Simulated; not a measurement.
# Charge state +1 of Co_Al in AlN (F-43m), part 2 of 2

Aim: the structure, spin and electronic states of Co_Al in AlN (F-43m) with charge +1. The model is a cell of 54 host atoms with 1 Al taken out and 1 Co put in.

Plane-wave PAW DFT, r2SCAN; relaxation and single points of a defect supercell at fixed charge in a uniform background.

So far: The starting structure; Relaxation, r2SCAN.

## Step 3: Single point

Level of this step: plane-wave PAW DFT, r2SCAN; single point of a charged defect supercell on the structure relaxed with r2SCAN; PAW set soft_1.

The relaxed structure is kept and the sampling changed to a 2×2×2 shifted mesh. This run also reports how far each state near the gap is spread, and the spin density at the nuclei.

The sampling is now a 2×2×2 shifted mesh.

File qp1_M1.point/input.yaml:

```yaml
crystal:
  checkpoint: "../qp1_M1.relax.run"
  host: checkpoint
total_charge: 1
basis:
  ecutwfc: 500
  xc_grid: 2
hamiltonian:
  xc: r2scan
  pseudopotentials: { kind: paw, paw: { folder: soft_1 } }
kpoints:
  mp_grid: { grid: [2, 2, 2], shift: [0.5, 0.5, 0.5] }
magnetization:
  spin_polarized: true
  initial_magnetization: 1
  spin_locking: { lock_magnetization: hard }
scf:
  occupations: { method: fermi_dirac, width: 0.01 }
  max_iter: 100
output:
  forces: true
  eigenvalues: true
  charged_corrections:
    epsilon: 4.64
    static_epsilon: 8.51
    defect_position: [0.333333, 0.666667, 0.666667]
  eigenstates: { localisation: true }
  populations: true
  efg: {}
checkpoint:
  read: "../qp1_M1.relax.run"
  write: "../qp1_M1.point.run"
  compress: false
  write_wavefunctions: false
  write_every: 100000
```

Launch:

```bash
dft run input.yaml --threads 4 --pin off --max-ram 7536MiB --backend cpu --events-out ev --progress --plain --runs-dir out
```

Numbers of over 12 decimals in the logs are rounded to 6 here.

Log:

```text
[...]
crystal.checkpoint: the structure is that of <dir>, a `relax` run, at its step 7: its result, under r2scan at a charge of 1 e; 54 atoms read, 1 with a starting moment; crystal.structure_sha256 for this input is
[...]
Crystal: 54 atoms, lattice volume = 563.102 Å³
Basis set: ecut = 500 eV, 14331 PW (Γ), exchange–correlation on 144×144×144 points (8 copies of the dense FFT grid, shifted against one another)
Bands: 169, of which v1, the nominal top of the filled ones, is band 115 counted from 1 (114 counted from 0)
Symmetry: 1 space group operations
[...]
k-points: 4 of 8 (time reversal used)
[...]
Stability of the state it starts from, as read at its close in the collinear treatment: not read, because the mixer in use, unlike msr1, does not test its closes by its own steps (another_mixer); its run was given moments
Starting moments: Σ|m| = 1 μB on 1 of 54 sites; this step starts from the density that it was given
[...]
SCF iter  16: F=-29661.863267 eV  HF=-29661.863267 eV  |F-HF|=6.37e-8  |Δ(HF+E_count)|=   1.84e-7  Δρ=1.01e-6 (↑1.01e-6 ↓9.04e-7)  dr2=5.62e-9  dr2_τ=5.44e-11  dr2_m=1.44e-9  M=1.000 μB ∫|m|=1.495 μB  ethr=5.41e-12  ⟨swp⟩=5.0  Hψ=4138  notcnv=0
SCF 1 converged in 16 iterations: F = -29661.863267 eV  dr2 = 5.62e-9
[...]
this state was not tested for a lower state beside it, because the mixer in use, unlike msr1, does not test its closes by its own steps (another_mixer; see scf.mixing.algorithm and scf.lower_state_search)
SCF converged after 16 iterations
Magnetization: 1.0000 μB (115.0000 up, 114.0000 down)
Absolute magnetization: 1.5832 μB (∫|ρ↑−ρ↓|, with the PAW one-centre terms)
[...]
Per-site moments (μB) at R_I (Å): [(-4.662310501520245e-6, 0.778855), (-7.32855181267486e-5, 0.777030), (2.990629163913275e-5, 0.778196), [... 51 left out ...]
Free energy (F): -29661.863267 eV
[...]
Internal energy: -29661.863267 eV  (E = F + TS)
E sigma→0 (E₀):  -29661.863267 eV
Fermi energy:    7.901841 (↑ 7.901841, ↓ 7.814295) eV
[...]
--- Forces (eV/Å), atoms counted from 1 ---
  atom   1  Al     0.05259577     0.02896306     0.03012159
  atom   2  N     -0.04931344    -0.04597922    -0.04499694
  [... 2 atoms left out ...]
  atom   5  Al     0.05818045     0.00000959    -0.05879158
  [... 7 atoms left out ...]
  atom  13  Al     0.05816975    -0.05979637     0.00154320
  [... 4 atoms left out ...]
  atom  18  N     -0.13663257     0.02590562     0.02604880
  [... 6 atoms left out ...]
  atom  25  Al    -0.06229012     0.05589691     0.00100884
  [... 4 atoms left out ...]
  atom  30  N      0.02312850    -0.13043197     0.02496957
  atom  31  Al     0.05883231     0.05617826    -0.02177758
  [... 2 atoms left out ...]
  atom  34  N      0.02478302     0.02574803    -0.13139037
  atom  35  Co     0.06739773     0.06048960     0.06257502
  atom  36  N     -0.06669557    -0.06776883    -0.06899107
  [... 10 atoms left out ...]
  atom  47  Al     0.00153463     0.05205385    -0.06548445
  [... 7 atoms left out ...]
  max |Σ_I F_I| component: 2.04e-2 eV/Å
--- PAW observables at the nuclei: V_zz in 10²¹ V/m², potentials from the cell's mean, atoms counted from 1 ---
  [... 8 lines on atoms farther from the defect left out ...]
  atom   5  Al V_zz =    +1.365836   η = 0.5616   by run symmetry: allowed
            electrostatic potential = -1230.761408 V   contact ρ = 10108.222610 e/Å³   contact ρ_s (e/Å³): all electrons +0.027155, valence +0.026354
  [... 14 lines on atoms farther from the defect left out ...]
  atom  13  Al V_zz =    +1.367022   η = 0.5611   by run symmetry: allowed
[...]
atom  18  N  V_zz =    +5.599763   η = 0.2517   by run symmetry: allowed
[...]
atom  25  Al V_zz =    +1.370387   η = 0.5526   by run symmetry: allowed
[...]
atom  30  N  V_zz =    +5.513661   η = 0.2576   by run symmetry: allowed
[...]
atom  31  Al V_zz =    +0.625018   η = 0.3709   by run symmetry: allowed
[...]
atom  34  N  V_zz =    +5.526078   η = 0.2567   by run symmetry: allowed
[...]
atom  35  Co V_zz =   -11.334201   η = 0.0235   by run symmetry: allowed
[...]
atom  36  N  V_zz =    +0.687186   η = 0.0124   by run symmetry: allowed
[...]
atom  47  Al V_zz =    +1.379491   η = 0.5518   by run symmetry: allowed
[...]
--- Charged-cell corrections in eV (Makov–Payne, q = +1.000 e, ε = 4.640 of the electrons, 8.510 with the ions) ---
[...]
E_corr1          = +0.542727  (monopole, q²α_M/2εL)
  F Makov-Payne    = n/a  (the rows are of the electrons' constant alone; dft place-levels tells what screens the charge)
[...]
--- Band table (eV; the first three rows and the last of 8) ---
[...]
[... further k-points left out ...]
--- Löwdin populations: 54 sites ---
  site symbol       q [e]    m [muB]
     0     Al      1.8766     0.0001
     1      N      6.0409    -0.0001
  [... 2 atoms left out ...]
     4     Al      1.8954     0.0006
  [... 7 atoms left out ...]
    12     Al      1.8954     0.0006
  [... 4 atoms left out ...]
    17      N      5.8891     0.0304
  [... 6 atoms left out ...]
    24     Al      1.8955     0.0006
  [... 4 atoms left out ...]
    29      N      5.8909     0.0327
    30     Al      1.8962     0.0009
  [... 2 atoms left out ...]
    33      N      5.8906     0.0324
    34     Co     15.6967     0.7298
    35      N      6.0041     0.1294
  [... 10 atoms left out ...]
    46     Al      1.8956     0.0006
  [... 7 atoms left out ...]
  spilling = 0.007504 (of n_electrons = 229.000000)
```

It took 2.8 min on 4 threads of Arm Neoverse V1, shared host; peak memory 3.1 GiB; 11 min of CPU time.

Under r2SCAN at a 2×2×2 shifted mesh the largest force component on this structure is 0.14 eV/Å, so it isn't at rest in these settings.

States next to the filling edge at the first k-point, on the run's own zero (eigenstates.tsv). The participation number counts the atoms that a state is spread over, of 54; bands count from 0.

```csv
spin,band,energy (eV),occupation,participation,largest share on,share
down,108,6.519,1.00,29.3,N38,0.06
down,109,6.520,1.00,29.3,N38,0.06
down,110,6.758,1.00,25.4,N40,0.07
down,111,6.759,1.00,25.3,N2,0.07
down,112,7.096,1.00,4.7,Co35,0.44
down,113,7.098,1.00,4.6,Co35,0.44
down,114,8.743,0.00,3.3,Co35,0.52
down,115,8.751,0.00,3.2,Co35,0.52
down,116,9.428,0.00,2.6,Co35,0.60
down,117,12.082,0.00,49.0,Al37,0.03
down,118,12.097,0.00,48.9,Al9,0.03
up,109,6.508,1.00,29.1,N38,0.06
up,110,6.752,1.00,25.4,N44,0.07
up,111,6.752,1.00,25.3,N2,0.07
up,112,6.897,1.00,7.9,Co35,0.31
up,113,6.899,1.00,7.8,Co35,0.32
up,114,7.577,1.00,4.7,Co35,0.37
up,115,8.464,0.00,3.7,Co35,0.47
up,116,8.467,0.00,3.7,Co35,0.47
up,117,12.050,0.00,49.5,Al9,0.03
up,118,12.084,0.00,49.1,Al9,0.03
up,119,12.084,0.00,49.1,Al9,0.03
```

Under r2SCAN at the first k-point of a 2×2×2 shifted mesh, the highest filled state is spin up, spread over 5 of 54 atoms, and the lowest empty one, 0.89 eV above it, is spin up, spread over 4 of 54 atoms.

Löwdin populations of the atoms near the centre, and their excess over far atoms of the same element, which can also hold differences between inequivalent host sites (the log counts sites from 0):

```csv
atom,distance from the centre (Å),electrons,excess
Co35,0.01,15.697,-
N18,1.86,5.889,-0.147
N30,1.86,5.891,-0.145
N34,1.86,5.891,-0.145
N36,1.91,6.004,-0.032
Al13,3.10,1.895,0.018
Al25,3.10,1.896,0.018
Al5,3.10,1.895,0.018
```

The largest moments in the atoms' spheres: Co35 0.69, N36 0.06, N30 0.02, N34 0.02, N18 0.02, N24 0.01 μB.

Isotropic hyperfine couplings from the contact spin densities (Fermi contact term with core polarisation, no dipolar part), the largest:

```csv
atom,isotope,distance from the centre (Å),contact spin density (e/Å³),A (MHz)
Co35,59Co,0.01,-0.492,-77.2
N36,14N,1.91,0.502,24.0
Al17,27Al,3.12,0.0863,14.9
Al33,27Al,3.12,0.0853,14.7
Al29,27Al,3.12,0.0852,14.7
Al53,27Al,3.10,-0.0683,-11.8
Al31,27Al,3.10,-0.0672,-11.6
Al23,27Al,3.10,-0.0669,-11.6
Al5,27Al,3.10,0.0272,4.7
Al13,27Al,3.10,0.0269,4.7
```

From the caveats of place-levels on the r2SCAN run of this state at a 2×2×2 shifted mesh, each cut to its opening words:

- charge +1 (1 μB): its alignment with the host at atomic sites is doubtful: the mean over the far sites moves by -0.1444 eV from their farther parts to their nearer, more than [...]
- charge +1 (1 μB): its sublattices stand up to 0.0031 Å off the host's, which by the two runs' forces adds about +0.01 eV to its energy against the host's, and moves the band [...]
- charge +1 (1 μB): flagged: stability check not made

## Step 4: Summary of results

```json
{
 "charge": "+1",
 "total moment": "1.00 μB, locked in the input",
 "energy over the lowest state of this charge, uncorrected": "0.29 eV",
 "energy gained in the first finished relaxation of this state as set up": "1.66 eV, from the randomly displaced start",
 "largest displacement from the ideal sites": "0.05 Å",
 "neighbours of Co35": "N 1.86, N 1.86, N 1.86, N 1.91, Al 3.10, Al 3.10, Al 3.10, Al 3.10, Al 3.10, Al 3.10, Al 3.10, Al 3.10, Al 3.10, Al 3.12 Å",
 "correction by place-levels, image charge and alignment (r2SCAN)": "0.40 eV",
 "move of Co35 off its site": "0.01 Å",
 "highest filled state at the first k-point": "spin up, spread over 5 of 54 atoms",
 "lowest empty state at the first k-point": "0.89 eV above it, spin up, spread over 4 of 54 atoms",
 "largest moment in an atom's sphere": "0.69 μB on Co35",
 "largest contact hyperfine coupling": "-77 MHz (59Co, Co35)"
}
```

At charge +1 the cell relaxes by 1.66 eV from its start (a figure that depends in part on that start) in its first finished relaxation; after the last one (r2SCAN) atoms stand up to 0.05 Å from the ideal sites; at the first k-point the highest filled state is spread over 5 of 54 atoms and the lowest empty one lies 0.89 eV above it. place-levels (r2SCAN) holds charge +1 at 5 μB (lowest), 1 μB (0.28 eV over the lowest) and 3 μB (0.36 eV over the lowest), and puts (+1/0) at 0.74 eV above the valence top, with a gap of 3.92 eV. Another run of this charge, with another spin or start, lies 0.29 eV lower under r2SCAN at a 2×2×2 shifted mesh, so this is not the ground state. The energy fell by 1.656 eV from the randomly displaced start; against the sites as typed, Al29 ends farthest off, by 0.05 Å, once the mean shift is taken out. What this leaves open: r2SCAN makes the gap too small and tends to spread out bound carriers; force components of up to 0.14 eV/Å remain in a run at the final settings.

[Logs are printed without paths, hosts, clocks, repeated set-up lines and the standing remarks that a program may print on its own settings, such as how far it seeks lower states.]

[Hosts, paths, dates, database ids (printed as entryN), source tags and the programs' standing remarks are cut or masked in the printed files.]

[A defect's name tells the site on which it was built; relaxed atoms can leave that site.]

[For some hosts the program warned that the k-mesh of the response run may be too coarse for force constants and the static dielectric constant; such warnings are not shown here.]
